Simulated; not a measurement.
In doubt: masses and optical values from hybrid runs of this build are listed as unsure (in some of the runs), which bears on the screening that GW takes from such a start; one-shot GW on d or f shells is unsure, so the values of those runs are not to be relied on.

ZnCu2SnS4 (I-4), computed twice by G0W0.

```
Zn Cu Sn S
1.0
    -2.71710    2.71710    5.42480
     2.71710   -2.71710    5.42480
     2.71710    2.71710   -5.42480
Zn Cu Sn S
1 2 1 4
Cartesian
  2.7171 0.0000 2.7124
  0.0000 0.0000 0.0000
  0.0000 2.7171 2.7124
  0.0000 0.0000 5.4248
  4.1093 1.3227 1.3910
  1.3227 1.3249 -1.3910
  -1.3922 1.3944 6.8158
  1.3944 1.3922 4.0338
```

The cell and positions come from the Crystallography Open Database and are kept as given unless a step says otherwise.

The first (start HSE06, 4×4×4 mesh, 442 empty bands, screening to 114 eV, PAW set soft_1 files; 1 × NVIDIA H100 80GB HBM3 (shared by 6 runs) with 3 threads of AMD EPYC 7R13 (Zen 3), shared host) gave, on its mesh: starting gap 1.48 eV, G0W0 gap 1.37 eV, RPA ε∞ (mean) 6.00, 3.6 min.

The second gave: starting gap 0.29 eV, G0W0 gap 0.74 eV, RPA ε∞ (mean) 35.13, 88 s.

**Question.** What was changed in the input? Choose among start, files, mesh, bands and cutoff, frequency model or another key.

Changed: start from HSE06 to PBE and frequency model from contour deformation to plasmon pole. A jump of this size in the start, with ε∞ moving the other way, marks another functional. Other changes could give like numbers; this is the one that was made.

Limits: not at the basis limit; mesh may overstate the screening; d shell near the gap, gap tends to lie low; no spin-orbit coupling; coarse k mesh.

[Paths, hosts, dates, memory and timing lines, banners, echoed tables and standing remarks are left out of the program output.]

[Logs are printed without paths, hosts, clocks, repeated set-up lines and the standing remarks that a program may print on its own settings, such as how far it seeks lower states.]

[Runs of the session that timed out or met a known fault of the program may be left out.]

[Cells called generated may have been cut or substituted from an entry of the Crystallography Open Database or the Materials Project.]

[Hosts, paths, dates, database ids (printed as entryN), source tags and the programs' standing remarks are cut or masked in the printed files.]
